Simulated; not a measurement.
Consider GdBi2Ru2, space group I4/mmm.

```
Gd Bi Ru
1.0
    -2.26185    2.26185    5.76664
     2.26185   -2.26185    5.76664
     2.26185    2.26185   -5.76664
Gd Bi Ru
1 2 2
Direct
  0.00000 0.00000 0.00000
  0.36986 0.36986 0.00000
  0.63014 0.63014 0.00000
  0.75000 0.25000 0.50000
  0.25000 0.75000 0.50000
```

Computed with an electronic-structure code: PBE with U = 6 eV on Gd f; plane-wave spin-polarised DFT, collinear, default PAW files, self-consistent single point. Settings: cutoff 420 eV, 10×10×10 k-mesh, Fermi-Dirac occupations, smearing width 0.05 eV, search for lower states off, initial order ferro +, supercell matrix ([1, 0, 0], [0, 1, 0], [0, 0, 1]), start orbitals atoms, starting moments 7 0 0 0 0 μB. The run is spin-polarised. Functional: PBE with U = 6 eV on Gd f. The program's own search for lower states was off in the run that this rests on. The 4f shell is half filled, so it carries no orbital moment to first order.

Predict the site moment.

By Hund's rule a half-filled 4f shell holds seven parallel spins, so Gd carries about 7 μB. The site moments add up to 7.14 μB, near the cell's 7.25 μB; the rest lies between the atoms. Symmetry leaves 3 kinds of site among the 5 atoms, and equivalent atoms carry values of equal size. Of the site moment by atom, the largest in size is 7.20 μB, on Gd1.

Site moment by atom:

| atom | site moment (μB) |
| --- | --- |
| Gd1 | 7.20 |
| Bi2 | -0.01 |
| Bi3 | -0.01 |
| Ru4 | -0.02 |
| Ru5 | -0.02 |

Measured cost: 55 s on 2 threads of Arm Neoverse V2, shared host (SCF, PBE+U, spin-polarised, GdBi2Ru2, 5 atoms, k-mesh 10×10×10, cutoff 420 eV).

[Logs and program files are shortened in this print: banners, set-up blocks, solver, clock and traceback lines can be left out without a mark of their own.]

[Logs are printed without paths, hosts, clocks, repeated set-up lines and the standing remarks that a program may print on its own settings, such as how far it seeks lower states.]

[Hosts, paths, dates, database ids (printed as entryN), source tags and the programs' standing remarks are cut or masked in the printed files.]

[Where a cell is said to come from a database of computed structures, the database is the Materials Project.]
